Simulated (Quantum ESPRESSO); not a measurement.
# NaI (Fm-3m): what a setting does to the phonons

Which settings are enough for the phonons of NaI (Fm-3m)?

Main program and level: Quantum ESPRESSO 7.5; DFT LDA, scalar-relativistic, plane waves, PseudoDojo norm-conserving pseudopotentials.

Report form: the programs' logs are mostly left out.

## (1) Set-up

The structure is cubic, space group Fm-3m (No. 225). The conventional cell has a = 6.473 Å, b = 6.473 Å, c = 6.473 Å, α = 90.00°, β = 90.00°, γ = 90.00°. Nearest to Na lie 6 I at 3.24 Å. Nearest to I lie 6 Na at 3.24 Å. Farther neighbours and most contacts between anions are not listed.

Structure file:

```cif
data_structure
_symmetry_space_group_name_H-M 'Fm-3m'
_symmetry_Int_Tables_number 225
_cell_length_a 6.4728
_cell_length_b 6.4728
_cell_length_c 6.4728
_cell_angle_alpha 90.000
_cell_angle_beta 90.000
_cell_angle_gamma 90.000
_cell_volume 271.19
loop_
_atom_site_label
_atom_site_type_symbol
_atom_site_symmetry_multiplicity
_atom_site_Wyckoff_symbol
_atom_site_fract_x
_atom_site_fract_y
_atom_site_fract_z
_atom_site_occupancy
Na1 Na 4 a 0.00000 0.00000 0.00000 1
I1 I 4 b 0.00000 0.50000 0.00000 1
```

## (2) A first look

A cheap run with smearing and empty bands tells whether the crystal has a gap, which decides between fixed occupations and smearing later on.

Input file probe.in:

```
 &control
    calculation='scf',
    prefix='x',
    outdir='./tmp',
    pseudo_dir='./pseudo',
    tprnfor=.true.,
    tstress=.true.,
    verbosity='high',
 /
 &system
    ibrav=2,
    celldm(1)=12.23181926,
    nat=2,
    ntyp=2,
    ecutwfc=88.0,
    occupations='smearing',
    smearing='gaussian',
    degauss=0.01,
 /
 &electrons
    conv_thr=1.0d-07,
    mixing_beta=0.7,
    electron_maxstep=100,
 /
ATOMIC_SPECIES
 Na     22.9898  Na.upf
 I     126.9045  I.upf
ATOMIC_POSITIONS crystal
 Na     0.000000000   0.000000000   0.000000000
 I      0.500000000   0.500000000   0.500000000
K_POINTS automatic
 6 6 6 0 0 0
```

Run with:

```sh
$ OMP_NUM_THREADS=1 mpirun -n 8 pw.x -nk 8 -in probe.in > probe.out
```

Run time: 5.1 s. Hardware: 8 MPI ranks of Intel Xeon at 2.70GHz, shared host; 38 s of CPU time.

This step gave:

| Item | Value |
| --- | --- |
| volume per atom | 33.90 Å³ |
| pressure | -1.630 GPa |
| gap on the k-mesh | 3.329 eV |

A gap of 3.3 eV opens on this mesh, so the crystal is taken as an insulator; the start stands at -1.6 GPa.

## (3) Relaxing the cell and atoms

The harmonic expansion starts where the forces on the atoms vanish, and stress shifts the frequencies, so cell and atoms are relaxed with tight thresholds.

Input file relax.in:

```
 &control
    calculation='vc-relax',
    prefix='x',
    outdir='./tmp',
    pseudo_dir='./pseudo',
    tprnfor=.true.,
    tstress=.true.,
    forc_conv_thr=2.0d-05,
    etot_conv_thr=1.0d-07,
    nstep=40,
 /
 &system
    ibrav=2,
    celldm(1)=12.23181926,
    nat=2,
    ntyp=2,
    ecutwfc=88.0,
    occupations='fixed',
    nbnd=10,
 /
 &electrons
    conv_thr=1.0d-11,
    mixing_beta=0.7,
    electron_maxstep=100,
 /
 &ions
 /
 &cell
    press_conv_thr=0.2,
 /
ATOMIC_SPECIES
 Na     22.9898  Na.upf
 I     126.9045  I.upf
ATOMIC_POSITIONS crystal
 Na     0.000000000   0.000000000   0.000000000
 I      0.500000000   0.500000000   0.500000000
K_POINTS automatic
 8 8 8 0 0 0
```

Run with:

```sh
$ OMP_NUM_THREADS=1 mpirun -n 8 pw.x -nk 8 -in relax.in > relax.out
```

Run time: 60 s. Hardware: 8 MPI ranks.

Relaxation path:

```
step  energy less that of the first step (eV)  largest force (eV/Å)  pressure (GPa)  volume (Å³)
   1                                   0.0000                0.0000           -1.62        67.80
   2                                  -0.0055                0.0000           -1.51        67.24
   3                                  -0.0129                0.0000           -1.35        66.41
   4                                  -0.0222                0.0000           -1.07        65.17
   5                                  -0.0318                0.0000           -0.60        63.35
   6                                  -0.0356                0.0000            0.08        61.16
   7                                  -0.0356                0.0000           -0.01        61.41
   8                                  -0.0356                0.0000            0.00        61.40
   9                                  -0.0354                0.0000            0.00        61.40
```

```
conventional cell, symmetrised  before  after  change
                         a (Å)   6.473  6.262  -3.3 %
                         b (Å)   6.473  6.262  -3.3 %
                         c (Å)   6.473  6.262  -3.3 %
              volume (Å³/atom)   33.90  30.70  -9.4 %
```

The relaxed structure:

```cif
data_structure
_symmetry_space_group_name_H-M 'P 1'
_symmetry_Int_Tables_number 1
_cell_length_a 4.4281
_cell_length_b 4.4281
_cell_length_c 4.4281
_cell_angle_alpha 60.000
_cell_angle_beta 60.000
_cell_angle_gamma 60.000
_cell_volume 61.40
loop_
_atom_site_label
_atom_site_type_symbol
_atom_site_fract_x
_atom_site_fract_y
_atom_site_fract_z
_atom_site_occupancy
Na1 Na 0.00000 0.00000 0.00000 1
I2 I 0.50000 0.50000 0.50000 1
```

The last row of the table of steps is pw.x's closing run on a basis chosen anew for the final cell, so its energy can jump.

This step gave:

| Quantity | Value |
| --- | --- |
| volume per atom | 30.70 Å³ |
| pressure | 0.001 GPa |
| gap on the k-mesh | 3.612 eV |

The volume changes by -9.4 % from the cell with which this run began.

## (4) Ground state

Perturbation theory inherits every error of the wavefunctions, so the threshold is set near the limit of the arithmetic. With a gap, occupations are fixed, which also allows the response to an electric field.

Input file scf.in:

```
 &control
    calculation='scf',
    prefix='x',
    outdir='./tmp',
    pseudo_dir='./pseudo',
    tprnfor=.true.,
    tstress=.true.,
 /
 &system
    ibrav=2,
    celldm(1)=11.83403079,
    nat=2,
    ntyp=2,
    ecutwfc=88.0,
    occupations='fixed',
    nbnd=10,
 /
 &electrons
    conv_thr=1.0d-12,
    mixing_beta=0.7,
    electron_maxstep=100,
 /
ATOMIC_SPECIES
 Na     22.9898  Na.upf
 I     126.9045  I.upf
ATOMIC_POSITIONS crystal
 Na     0.000000000   0.000000000   0.000000000
 I      0.500000000   0.500000000   0.500000000
K_POINTS automatic
 8 8 8 0 0 0
```

Run with:

```sh
$ OMP_NUM_THREADS=1 mpirun -n 8 pw.x -nk 8 -in scf.in > scf.out
```

Wall time 9.4 s (8 MPI ranks); 72 s of CPU time.

The cell stands at 0.001 GPa, close enough for phonons.

## (5) Linear response at Γ

At q = 0 one unit cell holds all displacements; symmetry groups them into irreducible representations that are solved one by one. The response to a field gives ε∞ and the Born charges, which polar modes need.

Input file ph.in:

```
phonons
 &inputph
    prefix='x',
    outdir='./tmp',
    fildyn='g.dyn',
    tr2_ph=1.0d-18,
    epsil=.true.,
 /
0.000000000000 0.000000000000 0.000000000000
```

Run with:

```sh
$ OMP_NUM_THREADS=1 mpirun -n 8 ph.x -nk 8 -in ph.in > ph.out
```

The job ended after 2.6 min (8 MPI ranks).

This step gave:

- miss of the charge sum rule: 0.002020 e
- largest acoustic frequency at the zone centre before the sum rule: 3.66 cm⁻¹
- highest optical zone-centre mode (no LO-TO term): 130.6 cm⁻¹
- lowest optical zone-centre mode: 130.6 cm⁻¹
- mean high-frequency dielectric constant: 3.643
- largest Born charge in size (third of the trace): 1.169 e

Born charge (rows field, columns displacement), before the sum rule (e), principal values of the symmetric part by kind of site:

```csv
atom,atoms with these values,low,middle,high,mean
Na1,1,1.17,1.17,1.17,1.17
I2,1,-1.17,-1.17,-1.17,-1.17
```

In full for Na1:

```
1.17 0.00 0.00
0.00 1.17 0.00
0.00 0.00 1.17
```

High-frequency dielectric tensor:

```
3.64 0.00 0.00
0.00 3.64 0.00
0.00 0.00 3.64
```

The acoustic modes at Γ come out as far as 3.7 cm⁻¹ from zero, where they should vanish, a small numerical error; the Born charges miss their sum rule by 0.0020 e, which is good.

## (6) Modes with the sum rule

A rigid shift of the crystal must cost nothing, but grids and finite bases break this; the acoustic sum rule is imposed before the matrix is diagonalised again. With Born charges the intensities follow, and the static dielectric tensor.

Input file dynmat.in:

```
 &input
    fildyn='g.dyn',
    asr='simple',
    fileig='dynmat.eig',
    lperm=.true.,
 /
```

Run with:

```sh
$ dynmat.x -in dynmat.in > dynmat.out
```

It took 0.64 s on 1 thread.

This step gave:

```yaml
highest_optical_zone_centre_mode_no_lo_to_term: 130.3 cm⁻¹
lowest_optical_zone_centre_mode: 130.3 cm⁻¹
mean_static_dielectric_constant: 6.951
```

Unit eigenvectors of the mass-weighted matrix after the sum rule; no LO-TO term. The modes at Γ (shares of kinetic energy by element, %):

```csv
mode,frequency (cm⁻¹),symmetry,Na %,I %
1,0.0,acoustic,15,85
2,0.0,acoustic,15,85
3,0.0,acoustic,15,85
4,130.3,T1u,85,15
5,130.3,T1u,85,15
6,130.3,T1u,85,15
```

Displacements in mode 5 (130.3 cm⁻¹), the largest set to 1:
```
Na1  0.00  0.00  1.00
I2   0.00  0.00 -0.18
```

Degenerate modes summed, no LO-TO term. Lines of the infrared spectrum (strongest = 100):

| position (cm⁻¹) | lines merged | label | IR intensity, relative |
| --- | --- | --- | --- |
| 130 | 3 | T1u | 100 |

Static dielectric tensor (ions relaxed, fixed cell):

```
6.95 0.00 0.00
0.00 6.95 0.00
0.00 0.00 6.95
```

The rule moves no optical mode by more than 0.3 cm⁻¹.

## (7) The LO-TO splitting (1 0 0)

A longitudinal polar mode sets up a macroscopic field that stiffens it; the term hangs on the direction from which q goes to zero.

Input file dynmat.in:

```
 &input
    fildyn='g.dyn',
    asr='simple',
    fileig='dynmat.eig',
    q(1)=1.0,
    q(2)=0.0,
    q(3)=0.0,
 /
```

Run with:

```sh
$ dynmat.x -in dynmat.in > dynmat.out
```

The job ended after 0.69 s (1 thread).

Read from the output:

| Item | Value |
| --- | --- |
| highest mode moved by the LO-TO term | 180.0 cm⁻¹ |

Zone-centre frequencies as printed; negative means imaginary. Modes:

| mode | frequency (cm⁻¹) |
| --- | --- |
| 1 | 0 |
| 2 | 0 |
| 3 | 0 |
| 4 | 130.3 |
| 5 | 130.3 |
| 6 | 180 |

The field moves one mode, from 130 to 180 cm⁻¹; the others stay.

## (8) Ground state, cutoff 31 Ry

Energy, stress and frequencies converge at unlike rates, so the cutoff is scanned on the frequencies themselves.

scf.in, as its differences from that of step 4:

```diff
@@ -13,3 +13,3 @@
     ntyp=2,
-    ecutwfc=88.0,
+    ecutwfc=31.0,
     occupations='fixed',
```

Run with:

```sh
$ OMP_NUM_THREADS=1 mpirun -n 8 pw.x -nk 8 -in scf.in > scf.out
```

Wall time 2.8 s (8 MPI ranks); 19 s of CPU time.

## (9) Zone-centre response, cutoff 31 Ry

It starts from a fresh copy of the ground state of step 8.

ph.in, as its differences from that of step 5:

```diff
@@ -4,3 +4,3 @@
     outdir='./tmp',
-    fildyn='g.dyn',
+    fildyn='s.dyn',
     tr2_ph=1.0d-18,
```

Run with:

```sh
$ OMP_NUM_THREADS=1 mpirun -n 8 ph.x -nk 8 -in ph.in > ph.out
```

Wall time 26 s (8 MPI ranks); 3.4 min of CPU time.

## (10) Self-consistent run for the response, cutoff 44 Ry

scf.in, as its differences from that of step 8:

```diff
@@ -13,3 +13,3 @@
     ntyp=2,
-    ecutwfc=31.0,
+    ecutwfc=44.0,
     occupations='fixed',
```

Run with:

```sh
$ OMP_NUM_THREADS=1 mpirun -n 8 pw.x -nk 8 -in scf.in > scf.out
```

Elapsed: 4.1 s, on 8 MPI ranks; 30 s of CPU time.

## (11) Zone-centre response, cutoff 44 Ry

It starts from a fresh copy of the ground state of step 10.

ph.in is that of step 9.

Run with:

```sh
$ OMP_NUM_THREADS=1 mpirun -n 8 ph.x -nk 8 -in ph.in > ph.out
```

Run time: 40 s. Hardware: 8 MPI ranks; 5.2 min of CPU time.

## (12) Ground state, cutoff 57 Ry

scf.in, as its differences from that of step 10:

```diff
@@ -13,3 +13,3 @@
     ntyp=2,
-    ecutwfc=44.0,
+    ecutwfc=57.0,
     occupations='fixed',
```

Run with:

```sh
$ OMP_NUM_THREADS=1 mpirun -n 8 pw.x -nk 8 -in scf.in > scf.out
```

The job ended after 7.2 s (8 MPI ranks).

## (13) Linear response at Γ, cutoff 57 Ry

It starts from a fresh copy of the ground state of step 12.

ph.in is that of step 11.

Run with:

```sh
$ OMP_NUM_THREADS=1 mpirun -n 8 ph.x -nk 8 -in ph.in > ph.out
```

The job ended after 1.9 min (8 MPI ranks; 15 min of CPU time).

## (14) Ground state, cutoff 70 Ry

scf.in, as its differences from that of step 12:

```diff
@@ -13,3 +13,3 @@
     ntyp=2,
-    ecutwfc=57.0,
+    ecutwfc=70.0,
     occupations='fixed',
```

Run with:

```sh
$ OMP_NUM_THREADS=1 mpirun -n 8 pw.x -nk 8 -in scf.in > scf.out
```

It took 8.4 s on 8 MPI ranks; 64 s of CPU time.

## (15) Zone-centre response, cutoff 70 Ry

It starts from a fresh copy of the ground state of step 14.

ph.in is that of step 13.

Run with:

```sh
$ OMP_NUM_THREADS=1 mpirun -n 8 ph.x -nk 8 -in ph.in > ph.out
```

Wall time 2.2 min (8 MPI ranks); 17 min of CPU time.

The highest optical mode without the LO-TO term lies at 131.3 cm⁻¹, -1.4 from the run before.

## (16) Zone-centre response, cutoff 88 Ry

It starts from a fresh copy of the ground state of step 4.

ph.in is that of step 15.

Run time: 2.9 min. Hardware: 8 MPI ranks; 23 min of CPU time.

The highest optical mode without the LO-TO term lies at 130.6 cm⁻¹, -0.7 from the run before.

## (17) Self-consistent run for the response, cutoff 110 Ry

scf.in, as its differences from that of step 14:

```diff
@@ -13,3 +13,3 @@
     ntyp=2,
-    ecutwfc=70.0,
+    ecutwfc=110.0,
     occupations='fixed',
```

Run with:

```sh
$ OMP_NUM_THREADS=1 mpirun -n 8 pw.x -nk 8 -in scf.in > scf.out
```

It took 16 s on 8 MPI ranks.

## (18) Linear response at Γ, cutoff 110 Ry

It starts from a fresh copy of the ground state of step 17.

ph.in is that of step 16.

Run with:

```sh
$ OMP_NUM_THREADS=1 mpirun -n 8 ph.x -nk 8 -in ph.in > ph.out
```

Wall time 4.6 min (8 MPI ranks).

The highest optical mode without the LO-TO term lies at 130.3 cm⁻¹, -0.3 from the run before.

## (19) The series together: ecutwfc

No sum rule. Series, by row:

```
ecutwfc (Ry)  mode 1 (cm⁻¹)  mode 2 (cm⁻¹)  mode 3 (cm⁻¹)  mode 4 (cm⁻¹)  mode 5 (cm⁻¹)  mode 6 (cm⁻¹)  mean ε∞  pressure (GPa)  CPU time (s)
          31            8.2            8.2            8.2          130.7          130.7          130.7    3.744          -196.6         222.4
          44          10.68          10.68          10.68          130.5          130.5          130.5    3.661          -69.77         344.1
          57           5.46           5.46           5.46          132.7          132.7          132.7    3.645          -13.71         971.2
          70           6.54           6.54           6.54          131.3          131.3          131.3    3.643           -1.14          1102
          88           3.66           3.66           3.66          130.6          130.6          130.6    3.643               0          1476
         110           1.07           1.07           1.07          130.3          130.3          130.3    3.643            0.01          2333
```

Shifts of the modes along the series. The frequency less that of the tightest run, optical mode 1 by ecutwfc:

```
ecutwfc (Ry)  frequency less that of the tightest run, optical mode 1 (cm⁻¹)
        31.0                                                             0.3
        44.0                                                            0.16
        57.0                                                            2.39
        70.0                                                            0.99
        88.0                                                            0.26
       110.0                                                               0
```

The optical modes lie up to 2.4 cm⁻¹ from the reference run of the series, and 0.26 cm⁻¹ in the run next to it. These are the frequencies of ph.x before the sum rule.

## (20) Self-consistent run for the response, k mesh 2×2×2

scf.in, as its differences from that of step 17:

```diff
@@ -13,3 +13,3 @@
     ntyp=2,
-    ecutwfc=110.0,
+    ecutwfc=88.0,
     occupations='fixed',
@@ -29,2 +29,2 @@
 K_POINTS automatic
- 8 8 8 0 0 0
+ 2 2 2 0 0 0
```

Run with:

```sh
$ OMP_NUM_THREADS=1 mpirun -n 8 pw.x -nk 2 -in scf.in > scf.out
```

It took 2.7 s on 8 MPI ranks.

## (21) Linear response at Γ, k mesh 2×2×2

The response is a sum over the zone, so the k mesh is scanned at a fixed cell.

It starts from a fresh copy of the ground state of step 20.

ph.in is that of step 18.

Run with:

```sh
$ OMP_NUM_THREADS=1 mpirun -n 8 ph.x -nk 2 -in ph.in > ph.out
```

The job ended after 49 s (8 MPI ranks).

## (22) Self-consistent run for the response, k mesh 3×3×3

scf.in, as its differences from that of step 20:

```diff
@@ -29,2 +29,2 @@
 K_POINTS automatic
- 2 2 2 0 0 0
+ 3 3 3 0 0 0
```

Run with:

```sh
$ OMP_NUM_THREADS=1 mpirun -n 8 pw.x -nk 4 -in scf.in > scf.out
```

Run time: 3 s. Hardware: 8 MPI ranks; 21 s of CPU time.

## (23) Linear response at Γ, k mesh 3×3×3

It starts from a fresh copy of the ground state of step 22.

ph.in is that of step 21.

Run with:

```sh
$ OMP_NUM_THREADS=1 mpirun -n 8 ph.x -nk 4 -in ph.in > ph.out
```

Wall time 51 s (8 MPI ranks).

## (24) Ground state, k mesh 4×4×4

scf.in, as its differences from that of step 22:

```diff
@@ -29,2 +29,2 @@
 K_POINTS automatic
- 3 3 3 0 0 0
+ 4 4 4 0 0 0
```

Run with:

```sh
$ OMP_NUM_THREADS=1 mpirun -n 8 pw.x -nk 8 -in scf.in > scf.out
```

Wall time 4.3 s (8 MPI ranks).

## (25) Zone-centre response, k mesh 4×4×4

It starts from a fresh copy of the ground state of step 24.

ph.in is that of step 23.

Run with:

```sh
$ OMP_NUM_THREADS=1 mpirun -n 8 ph.x -nk 8 -in ph.in > ph.out
```

Run time: 66 s. Hardware: 8 MPI ranks; 8.7 min of CPU time.

## (26) Ground state, k mesh 6×6×6

scf.in, as its differences from that of step 24:

```diff
@@ -29,2 +29,2 @@
 K_POINTS automatic
- 4 4 4 0 0 0
+ 6 6 6 0 0 0
```

Run with:

```sh
$ OMP_NUM_THREADS=1 mpirun -n 8 pw.x -nk 8 -in scf.in > scf.out
```

Run time: 6.3 s. Hardware: 8 MPI ranks.

## (27) Zone-centre response, k mesh 6×6×6

It starts from a fresh copy of the ground state of step 26.

ph.in is that of step 25.

Run with:

```sh
$ OMP_NUM_THREADS=1 mpirun -n 8 ph.x -nk 8 -in ph.in > ph.out
```

Elapsed: 86 s, on 8 MPI ranks; 11 min of CPU time.

## (28) Linear response at Γ, k mesh 8×8×8

It starts from a fresh copy of the ground state of step 4.

ph.in is that of step 27.

It took 2.6 min on 8 MPI ranks.

The highest optical mode without the LO-TO term lies at 130.6 cm⁻¹, +0.0 from the run before.

## (29) Ground state, k mesh 12×12×12

scf.in, as its differences from that of step 26:

```diff
@@ -29,2 +29,2 @@
 K_POINTS automatic
- 6 6 6 0 0 0
+ 12 12 12 0 0 0
```

Run with:

```sh
$ OMP_NUM_THREADS=1 mpirun -n 8 pw.x -nk 8 -in scf.in > scf.out
```

Wall time 19 s (8 MPI ranks).

## (30) Zone-centre response, k mesh 12×12×12

It starts from a fresh copy of the ground state of step 29.

ph.in is that of step 28.

Run with:

```sh
$ OMP_NUM_THREADS=1 mpirun -n 8 ph.x -nk 8 -in ph.in > ph.out
```

It took 5.8 min on 8 MPI ranks; 46 min of CPU time.

The highest optical mode without the LO-TO term lies at 130.6 cm⁻¹, -0.0 from the run before.

## (31) The series together: k divisions

No sum rule. Series, by row:

```csv
k divisions (longest),mode 1 (cm⁻¹),mode 2 (cm⁻¹),mode 3 (cm⁻¹),mode 4 (cm⁻¹),mode 5 (cm⁻¹),mode 6 (cm⁻¹),mean ε∞,pressure (GPa),CPU time (s)
2,3.51,3.51,3.51,121.8,121.8,121.8,7.09,3.13,408.6
3,3.78,3.78,3.78,129.1,129.1,129.1,4.524,0.51,426.5
4,3.43,3.43,3.43,130.3,130.3,130.3,3.917,0.09,551.1
6,3.66,3.66,3.66,130.6,130.6,130.6,3.671,0,729.1
8,3.66,3.66,3.66,130.6,130.6,130.6,3.643,0,1297
12,3.59,3.59,3.59,130.6,130.6,130.6,3.636,0,2918
```

Shifts of the modes along the series. Frequency less that of the tightest run, optical mode 1 against k divisions:

```csv
k divisions,"frequency less that of the tightest run, optical mode 1 (cm⁻¹)"
2.00,-8.84
3.00,-1.51
4.00,-0.32
6.00,0
8.00,0.01
12.00,0
```

The optical modes lie up to 8.8 cm⁻¹ from the reference run of the series, and 0.01 cm⁻¹ in the run next to it. These are the frequencies of ph.x before the sum rule.

## (32) Self-consistent run for the response, ecutrho 352 Ry

scf.in, as its differences from that of step 29:

```diff
@@ -29,2 +29,2 @@
 K_POINTS automatic
- 12 12 12 0 0 0
+ 8 8 8 0 0 0
```

Run with:

```sh
$ OMP_NUM_THREADS=1 mpirun -n 8 pw.x -nk 8 -in scf.in > scf.out
```

Run time: 11 s. Hardware: 8 MPI ranks; 81 s of CPU time.

## (33) Linear response at Γ, ecutrho 352 Ry

The density cutoff sets the real-space grid. Four times the wave cutoff is exact for the density of norm-conserving files; finer grids help exchange and correlation, core corrections and augmentation charges.

It starts from a fresh copy of the ground state of step 32.

ph.in is that of step 30.

Run with:

```sh
$ OMP_NUM_THREADS=1 mpirun -n 8 ph.x -nk 8 -in ph.in > ph.out
```

The job ended after 2.1 min (8 MPI ranks; 17 min of CPU time).

The highest optical mode without the LO-TO term lies at 130.6 cm⁻¹.

(Continued in part 2 of 2.)

[Host names and launcher messages were left out of these logs when they were recorded.]

[Logs are printed without paths, hosts, clocks, repeated set-up lines and the standing remarks that a program may print on its own settings, such as how far it seeks lower states.]

[Hosts, paths, dates, database ids (printed as entryN), source tags and the programs' standing remarks are cut or masked in the printed files.]
